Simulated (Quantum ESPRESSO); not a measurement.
# LiVS2 with spin–orbit coupling along several axes

Which axis do the moments of LiVS2 prefer, and by how much?

Method: PBEsol; plane waves with PseudoDojo 0.4.1 SR PBEsol standard potentials, then spin–orbit coupling on the fully relativistic files of the same set, in Quantum ESPRESSO 7.5.

### Step 1. Set-up

It takes space group P-3m1 (No. 164, trigonal). The conventional cell has a = 3.380 Å, b = 3.380 Å, c = 6.138 Å, α = 90.00°, β = 90.00°, γ = 120.00°. Li has 6 S at 2.54 Å nearest. Nearest to V lie 6 S at 2.43 Å. S has 3 V at 2.43 Å and 3 Li at 2.54 Å nearest. Farther neighbours and most contacts between anions are not listed.

The cell comes from the Crystallography Open Database.

### Step 2. Collinear run on scalar-relativistic files

The input, pw.in:

```
&CONTROL
  calculation = 'scf'
  prefix = 'pwscf'
  outdir = './tmp'
  pseudo_dir = './pseudo'
  disk_io = 'low'
/
&SYSTEM
  ibrav = 0
  celldm(1) = 8
  nat = 4
  ntyp = 3
  ecutwfc = 84
  nbnd = 23
  occupations = 'smearing'
  smearing = 'fd'
  degauss = 0.00734986
  nspin = 2
  starting_magnetization(1) = 0
  starting_magnetization(2) = 0.1538
  starting_magnetization(3) = 0
/
&ELECTRONS
  conv_thr = 8d-11
  electron_maxstep = 150
  mixing_beta = 0.3
/
ATOMIC_SPECIES
Li      6.9400 Li.upf
V      50.9415 V.upf
S      32.0600 S.upf
CELL_PARAMETERS alat
   0.7984801523841    0.0000000000000    0.0000000000000
  -0.3992400761920    0.6915040963793    0.0000000000000
   0.0000000000000    0.0000000000000    1.4499159906957
ATOMIC_POSITIONS crystal
Li      0.0000000000    0.0000000000    0.5000000000
V       0.0000000000    0.0000000000    0.0000000000
S       0.3333333333    0.6666666667    0.2350000000
S       0.6666666667    0.3333333333    0.7650000000
K_POINTS automatic
8 8 4 0 0 0
```

On the command line:

```
$ OMP_NUM_THREADS=1 mpirun -n 4 pw.x -nk 4 -in pw.in > pw.out
```

Numbers of over 12 decimals in the logs are rounded to 6 here.

What it wrote:

```text
Program PWSCF v.7.5 starts

     Message from routine setup:
     using ibrav=0 with symmetry is DISCOURAGED, use correct ibrav instead

     K-points division:     npool     =       4
     Subspace diagonalization in iterative solution of the eigenvalue problem:

     G-vector sticks info
     --------------------
     sticks:   dense  smooth     PW     G-vecs:    dense   smooth      PW
     Sum         955     955    271                42673    42673    6523

     Using Slab Decomposition

     bravais-lattice index     =            0
     lattice parameter (alat)  =       8.0000  a.u.
     unit-cell volume          =     409.8941 (a.u.)^3
     number of atoms/cell      =            4
     number of atomic types    =            3
     number of electrons       =        28.00
     number of Kohn-Sham states=           23
     kinetic-energy cutoff     =      84.0000  Ry
     charge density cutoff     =     336.0000  Ry
     scf convergence threshold =      8.0E-11
     mixing beta               =       0.3000
     number of iterations used =            8  plain     mixing
     Exchange-correlation= PBESOL
                           (   1   4  10   8   0   0   0)

     celldm(1)=   8.000000  celldm(2)=   0.000000  celldm(3)=   0.000000
     celldm(4)=   0.000000  celldm(5)=   0.000000  celldm(6)=   0.000000

     crystal axes: (cart. coord. in units of alat)
               a(1) = (   0.798480   0.000000   0.000000 )
               a(2) = (  -0.399240   0.691504   0.000000 )
               a(3) = (   0.000000   0.000000   1.449916 )

     reciprocal axes: (cart. coord. in units 2 pi/alat)
               b(1) = (  1.252379  0.723062 -0.000000 )
               b(2) = (  0.000000  1.446123  0.000000 )
               b(3) = (  0.000000 -0.000000  0.689695 )

     PseudoPot. # 1 for Li read from file:
     Li.upf
     Pseudo is Norm-conserving, Zval =  3.0
     Generated using ONCVPSP code by D. R. Hamann
     Using radial grid of 1944 points,  4 beta functions with:
                l(1) =   0
                l(2) =   0
                l(3) =   1
                l(4) =   1

     PseudoPot. # 2 for V  read from file:
     V.upf
     Pseudo is Norm-conserving + core correction, Zval = 13.0
     Generated using ONCVPSP code by D. R. Hamann
     Using radial grid of 1536 points,  6 beta functions with:
                l(1) =   0
                l(2) =   0
                l(3) =   1
                l(4) =   1
                l(5) =   2
                l(6) =   2

     PseudoPot. # 3 for S  read from file:
     S.upf
     Pseudo is Norm-conserving + core correction, Zval =  6.0
     Generated using ONCVPSP code by D. R. Hamann
     Using radial grid of 1146 points,  6 beta functions with:
                l(1) =   0
                l(2) =   0
                l(3) =   1
                l(4) =   1
                l(5) =   2
                l(6) =   2

     atomic species   valence    mass     pseudopotential
     Li                3.00     6.94000     Li( 1.00)
     V                13.00    50.94150     V ( 1.00)
     S                 6.00    32.06000     S ( 1.00)

     Starting magnetic structure
     atomic species   magnetization
     Li              0.000
     V               0.154
     S               0.000

     12 Sym. Ops., with inversion, found

   Cartesian axes

     site n.     atom                  positions (alat units)
         1        Li     tau(   1) = (   0.0000000   0.0000000   0.7249580  )
         2        V      tau(   2) = (   0.0000000   0.0000000   0.0000000  )
         3        S      tau(   3) = (  -0.0000000   0.4610027   0.3407303  )
         4        S      tau(   4) = (   0.3992401   0.2305014   1.1091857  )

     number of k points=    35  Fermi-Dirac smearing, width (Ry)=  0.0073
                       cart. coord. in units 2pi/alat
        k(    1) = (   0.0000000   0.0000000   0.0000000), wk =   0.0039062
        k(    2) = (   0.0000000   0.0000000   0.1724238), wk =   0.0078125
        k(    3) = (   0.0000000   0.0000000  -0.3448476), wk =   0.0039062
        k(    4) = (   0.0000000   0.1807654   0.0000000), wk =   0.0234375
        k(    5) = (   0.0000000   0.1807654   0.1724238), wk =   0.0234375
        [... 30 further k-points ...]

     Dense  grid:    42673 G-vectors     FFT dimensions: (  40,  40,  72)

     Generating pointlists ...
     new r_m :   0.2476 (alat units)  1.9804 (a.u.) for type    1
     new r_m :   0.2365 (alat units)  1.8917 (a.u.) for type    2
     new r_m :   0.2365 (alat units)  1.8917 (a.u.) for type    3

     Initial potential from superposition of free atoms

     starting charge      27.9942, renormalised to      28.0000
     Starting wfcs are   20 randomized atomic wfcs +    3 random wfcs

     Self-consistent Calculation

     iteration #  1     ecut=    84.00 Ry     beta= 0.30
     Davidson diagonalization with overlap
     ethr =  1.00E-02,  avg # of iterations =  5.7

     Threshold (ethr) on eigenvalues was too large:
     Diagonalizing with lowered threshold

     Davidson diagonalization with overlap
     ethr =  4.89E-04,  avg # of iterations =  3.0

     total energy              =    -206.12622561 Ry
     estimated scf accuracy    <       0.13847142 Ry

     total magnetization       =     1.45 Bohr mag/cell
     absolute magnetization    =     1.55 Bohr mag/cell

     iteration #  2     ecut=    84.00 Ry     beta= 0.30
     Davidson diagonalization with overlap
     ethr =  4.95E-04,  avg # of iterations =  2.2

     total energy              =    -206.13510761 Ry
     estimated scf accuracy    <       0.16267791 Ry

     total magnetization       =     1.71 Bohr mag/cell
     absolute magnetization    =     1.93 Bohr mag/cell

     iteration #  3     ecut=    84.00 Ry     beta= 0.30
     Davidson diagonalization with overlap
     ethr =  4.95E-04,  avg # of iterations =  1.2

     total energy              =    -206.15762213 Ry
     estimated scf accuracy    <       0.01822769 Ry

     total magnetization       =     1.58 Bohr mag/cell
     absolute magnetization    =     1.70 Bohr mag/cell

     [... further iterations left out ...]

     iteration # 13     ecut=    84.00 Ry     beta= 0.30
     Davidson diagonalization with overlap
     ethr =  8.51E-11,  avg # of iterations =  2.0

     total energy              =    -206.16066693 Ry
     estimated scf accuracy    <          2.2E-09 Ry

     total magnetization       =     1.76 Bohr mag/cell
     absolute magnetization    =     1.88 Bohr mag/cell

     iteration # 14     ecut=    84.00 Ry     beta= 0.30
     Davidson diagonalization with overlap
     ethr =  7.70E-12,  avg # of iterations =  2.3

     total energy              =    -206.16066693 Ry
     estimated scf accuracy    <          9.1E-10 Ry

     total magnetization       =     1.76 Bohr mag/cell
     absolute magnetization    =     1.88 Bohr mag/cell

     iteration # 15     ecut=    84.00 Ry     beta= 0.30
     Davidson diagonalization with overlap
     ethr =  3.26E-12,  avg # of iterations =  2.1

     total energy              =    -206.16066693 Ry
     estimated scf accuracy    <          2.7E-10 Ry

     total magnetization       =     1.76 Bohr mag/cell
     absolute magnetization    =     1.88 Bohr mag/cell

     iteration # 16     ecut=    84.00 Ry     beta= 0.30
     Davidson diagonalization with overlap
     ethr =  9.59E-13,  avg # of iterations =  2.1

     Magnetic moment per site  (integrated on atomic sphere of radius R)
     atom   1 (R=0.248)  charge=  2.3781  magn=  0.0055
     atom   2 (R=0.236)  charge= 10.8029  magn=  1.4667
     atom   3 (R=0.236)  charge=  4.2120  magn= -0.0130
     atom   4 (R=0.236)  charge=  4.2120  magn= -0.0130

     End of self-consistent calculation

     [... lines left out ...]
     the Fermi energy is     9.0285 ev

!    total energy              =    -206.16066693 Ry
     estimated scf accuracy    <          1.6E-11 Ry
     smearing contrib. (-TS)   =      -0.00792516 Ry
     internal energy E=F+TS    =    -206.15274177 Ry

     The total energy is F=E-TS. E is the sum of the following terms:
     one-electron contribution =    -104.46644989 Ry
     hartree contribution      =      61.11956305 Ry
     xc contribution           =     -38.71970673 Ry
     ewald contribution        =    -124.08614819 Ry

     total magnetization       =     1.76 Bohr mag/cell
     absolute magnetization    =     1.88 Bohr mag/cell

     convergence has been achieved in  16 iterations

=------------------------------------------------------------------------------=
   JOB DONE.
=------------------------------------------------------------------------------=
```

Run time: 34 s. Hardware: 4 MPI ranks of Intel Xeon 6975P-C (Granite Rapids), shared host; peak memory 0.52 GiB.

Spin moment in the atom's sphere by atom:

```tsv
atom	spin moment in the atom's sphere (μB)
Li1	0.01
V2	1.47
S3	-0.01
S4	-0.01
```

Read from the output:

* smearing term TS: 0.1078 eV
* magnetization: 1.759 μB
* absolute magnetization: 1.88 μB
* final state: ferromagnetic

### Step 3. One pass along [001] on 5×5×2

Each pass runs in a folder of its own that holds a copy of a collinear save from that input. The collinear spin density is turned to the axis, and its potential is diagonalised once with spin–orbit coupling on fully relativistic PseudoDojo files; the sums over occupied states, with the smearing term, are then compared.

The input, pass.in:

```
&CONTROL
  calculation = 'nscf'
  prefix = 'pwscf'
  outdir = './tmp'
  pseudo_dir = './pseudo_fr'
  disk_io = 'nowf'
/
&SYSTEM
  ibrav = 0
  celldm(1) = 8
  nat = 4
  ntyp = 3
  ecutwfc = 84
  nbnd = 44
  occupations = 'smearing'
  smearing = 'fd'
  degauss = 0.00734986
  noncolin = .true.
  lspinorb = .true.
  lforcet = .true.
  starting_magnetization(1) = 0
  angle1(1) = 0
  angle2(1) = 0
  starting_magnetization(2) = 0.1538
  angle1(2) = 0
  angle2(2) = 0
  starting_magnetization(3) = 0
  angle1(3) = 0
  angle2(3) = 0
/
&ELECTRONS
  conv_thr = 8d-11
  electron_maxstep = 150
  mixing_beta = 0.3
  startingpot = 'file'
  startingwfc = 'random'
  diago_thr_init = 1d-09
  diago_full_acc = .true.
/
ATOMIC_SPECIES
Li      6.9400 Li.upf
V      50.9415 V.upf
S      32.0600 S.upf
CELL_PARAMETERS alat
   0.7984801523841    0.0000000000000    0.0000000000000
  -0.3992400761920    0.6915040963793    0.0000000000000
   0.0000000000000    0.0000000000000    1.4499159906957
ATOMIC_POSITIONS crystal
Li      0.0000000000    0.0000000000    0.5000000000
V       0.0000000000    0.0000000000    0.0000000000
S       0.3333333333    0.6666666667    0.2350000000
S       0.6666666667    0.3333333333    0.7650000000
K_POINTS automatic
5 5 2 0 0 0
```

On the command line:

```
$ OMP_NUM_THREADS=1 mpirun -n 4 pw.x -nk 4 -in pass.in > pass.out
```

What it wrote:

```text
[banner, memory and clock lines left out]
Program PWSCF v.7.5 starts

     Fixed quantization axis for GGA:     0.000000    0.000000    1.000000
     Message from routine setup:
     using ibrav=0 with symmetry is DISCOURAGED, use correct ibrav instead

     bravais-lattice index     =            0
     lattice parameter (alat)  =       8.0000  a.u.
     unit-cell volume          =     409.8941 (a.u.)^3
     number of atoms/cell      =            4
     number of atomic types    =            3
     number of electrons       =        28.00
     number of Kohn-Sham states=           44
     kinetic-energy cutoff     =      84.0000  Ry
     charge density cutoff     =     336.0000  Ry
     Exchange-correlation= PBESOL
                           (   1   4  10   8   0   0   0)
     Noncollinear calculation with spin-orbit

     [... lines left out ...]
     PseudoPot. # 1 for Li read from file:
     Li.upf
     Pseudo is Norm-conserving, Zval =  3.0

     PseudoPot. # 2 for V  read from file:
     V.upf
     Pseudo is Norm-conserving + core correction, Zval = 13.0

     PseudoPot. # 3 for S  read from file:
     S.upf
     Pseudo is Norm-conserving + core correction, Zval =  6.0

     atomic species   valence    mass     pseudopotential
     Li                3.00     6.94000     Li( 1.00)
     V                13.00    50.94150     V ( 1.00)
     S                 6.00    32.06000     S ( 1.00)

     12 Sym. Ops., with inversion, found

   Cartesian axes

     site n.     atom                  positions (alat units)
         1        Li     tau(   1) = (   0.0000000   0.0000000   0.7249580  )
         2        V      tau(   2) = (   0.0000000   0.0000000   0.0000000  )
         3        S      tau(   3) = (  -0.0000000   0.4610027   0.3407303  )
         4        S      tau(   4) = (   0.3992401   0.2305014   1.1091857  )

     number of k points=    10  Fermi-Dirac smearing, width (Ry)=  0.0073

     Dense  grid:    42673 G-vectors     FFT dimensions: (  40,  40,  72)

     Generating pointlists ...
     new r_m :   0.2476 (alat units)  1.9804 (a.u.) for type    1
     new r_m :   0.2365 (alat units)  1.8917 (a.u.) for type    2
     new r_m :   0.2365 (alat units)  1.8917 (a.u.) for type    3
     Message from routine read_rhog:
     some spin components not found

 -----------
Spin angles Theta, Phi (degree) =   0.0000  0.0000
 -----------

     The potential is recalculated from file :
     [... lines left out ...]
     Starting wfcs are random

     Band Structure Calculation
     Davidson diagonalization with overlap

     ethr =  1.00E-09,  avg # of iterations = 53.8

     End of band structure calculation

------
 eband, Ef (eV) =   -296.683068        9.032568
------
     [... lines left out ...]
     the Fermi energy is     9.0326 ev
     (compare with:     9.0285 eV, computed in scf)
```

Run time: 17 s. Hardware: 4 MPI ranks; peak memory 0.49 GiB; 68 s of CPU time.

### Step 4. One pass along [100] on 5×5×2

pass.in: that of step 3 with these lines changed.

```diff
@@ -21,9 +21,9 @@
   starting_magnetization(1) = 0
-  angle1(1) = 0
+  angle1(1) = 90
   angle2(1) = 0
   starting_magnetization(2) = 0.1538
-  angle1(2) = 0
+  angle1(2) = 90
   angle2(2) = 0
   starting_magnetization(3) = 0
-  angle1(3) = 0
+  angle1(3) = 90
   angle2(3) = 0
```

What it wrote:

```text
     [... lines left out ...]
Program PWSCF v.7.5 starts
     [... lines left out ...]
     number of atoms/cell      =            4
     [... lines left out ...]
     number of electrons       =        28.00
     number of Kohn-Sham states=           44
     kinetic-energy cutoff     =      84.0000  Ry
     charge density cutoff     =     336.0000  Ry
     [... lines left out ...]
     Noncollinear calculation with spin-orbit
     [... lines left out ...]
      4 Sym. Ops., with inversion, found
     [... lines left out ...]
     number of k points=    18  Fermi-Dirac smearing, width (Ry)=  0.0073
     [... lines left out ...]
Spin angles Theta, Phi (degree) =  90.0000  0.0000
     [... lines left out ...]
 eband, Ef (eV) =   -296.682749        9.032745
     [... lines left out ...]
     the Fermi energy is     9.0327 ev
     (compare with:     9.0285 eV, computed in scf)
```

Elapsed: 29 s, on 4 MPI ranks; peak memory 0.5 GiB; 1.9 min of CPU time.

### Step 5. One pass along [210] on 5×5×2

pass.in: that of step 4 with these lines changed.

```diff
@@ -22,9 +22,9 @@
   angle1(1) = 90
-  angle2(1) = 0
+  angle2(1) = 30
   starting_magnetization(2) = 0.1538
   angle1(2) = 90
-  angle2(2) = 0
+  angle2(2) = 30
   starting_magnetization(3) = 0
   angle1(3) = 90
-  angle2(3) = 0
+  angle2(3) = 30
 /
```

What it wrote:

```text
     [... lines left out ...]
Program PWSCF v.7.5 starts
     [... lines left out ...]
     number of atoms/cell      =            4
     [... lines left out ...]
     number of electrons       =        28.00
     number of Kohn-Sham states=           44
     kinetic-energy cutoff     =      84.0000  Ry
     charge density cutoff     =     336.0000  Ry
     [... lines left out ...]
     Noncollinear calculation with spin-orbit
     [... lines left out ...]
      4 Sym. Ops., with inversion, found
     [... lines left out ...]
     number of k points=    18  Fermi-Dirac smearing, width (Ry)=  0.0073
     [... lines left out ...]
Spin angles Theta, Phi (degree) =  90.0000 30.0000
     [... lines left out ...]
 eband, Ef (eV) =   -296.682749        9.032745
     [... lines left out ...]
     the Fermi energy is     9.0327 ev
     (compare with:     9.0285 eV, computed in scf)
```

The job ended after 29 s (4 MPI ranks; peak memory 0.5 GiB; 1.9 min of CPU time).

### Step 6. One pass along [001] on 8×8×4

pass.in: that of step 5 with these lines changed.

```diff
@@ -21,10 +21,10 @@
   starting_magnetization(1) = 0
-  angle1(1) = 90
-  angle2(1) = 30
+  angle1(1) = 0
+  angle2(1) = 0
   starting_magnetization(2) = 0.1538
-  angle1(2) = 90
-  angle2(2) = 30
+  angle1(2) = 0
+  angle2(2) = 0
   starting_magnetization(3) = 0
-  angle1(3) = 90
-  angle2(3) = 30
+  angle1(3) = 0
+  angle2(3) = 0
 /
@@ -53,2 +53,2 @@
 K_POINTS automatic
-5 5 2 0 0 0
+8 8 4 0 0 0
```

What it wrote:

```text
     [... lines left out ...]
Program PWSCF v.7.5 starts
     [... lines left out ...]
     number of atoms/cell      =            4
     [... lines left out ...]
     number of electrons       =        28.00
     number of Kohn-Sham states=           44
     kinetic-energy cutoff     =      84.0000  Ry
     charge density cutoff     =     336.0000  Ry
     [... lines left out ...]
     Noncollinear calculation with spin-orbit
     [... lines left out ...]
     12 Sym. Ops., with inversion, found
     [... lines left out ...]
     number of k points=    35  Fermi-Dirac smearing, width (Ry)=  0.0073
     [... lines left out ...]
Spin angles Theta, Phi (degree) =   0.0000  0.0000
     [... lines left out ...]
 eband, Ef (eV) =   -296.689020        9.037035
     [... lines left out ...]
     the Fermi energy is     9.0370 ev
     (compare with:     9.0285 eV, computed in scf)
```

Run time: 55 s. Hardware: 4 MPI ranks; peak memory 0.5 GiB.

### Step 7. One pass along [100] on 8×8×4

pass.in: that of step 6 with these lines changed.

```diff
@@ -21,9 +21,9 @@
   starting_magnetization(1) = 0
-  angle1(1) = 0
+  angle1(1) = 90
   angle2(1) = 0
   starting_magnetization(2) = 0.1538
-  angle1(2) = 0
+  angle1(2) = 90
   angle2(2) = 0
   starting_magnetization(3) = 0
-  angle1(3) = 0
+  angle1(3) = 90
   angle2(3) = 0
```

What it wrote:

```text
     [... lines left out ...]
Program PWSCF v.7.5 starts
     [... lines left out ...]
     number of atoms/cell      =            4
     [... lines left out ...]
     number of electrons       =        28.00
     number of Kohn-Sham states=           44
     kinetic-energy cutoff     =      84.0000  Ry
     charge density cutoff     =     336.0000  Ry
     [... lines left out ...]
     Noncollinear calculation with spin-orbit
     [... lines left out ...]
      4 Sym. Ops., with inversion, found
     [... lines left out ...]
     number of k points=    78  Fermi-Dirac smearing, width (Ry)=  0.0073
     [... lines left out ...]
Spin angles Theta, Phi (degree) =  90.0000  0.0000
     [... lines left out ...]
 eband, Ef (eV) =   -296.688720        9.037162
     [... lines left out ...]
     the Fermi energy is     9.0372 ev
     (compare with:     9.0285 eV, computed in scf)
```

The job ended after 2 min (4 MPI ranks; peak memory 0.5 GiB; 7.9 min of CPU time).

(Continued in part 2 of 2.)

[Logs and program files are shortened in this print: banners, set-up blocks, solver, clock and traceback lines can be left out without a mark of their own.]

[Logs are printed without paths, hosts, clocks, repeated set-up lines and the standing remarks that a program may print on its own settings, such as how far it seeks lower states.]

[Hosts, paths, dates, database ids (printed as entryN), source tags and the programs' standing remarks are cut or masked in the printed files.]

[Where a cell is said to come from a database of computed structures, the database is the Materials Project.]
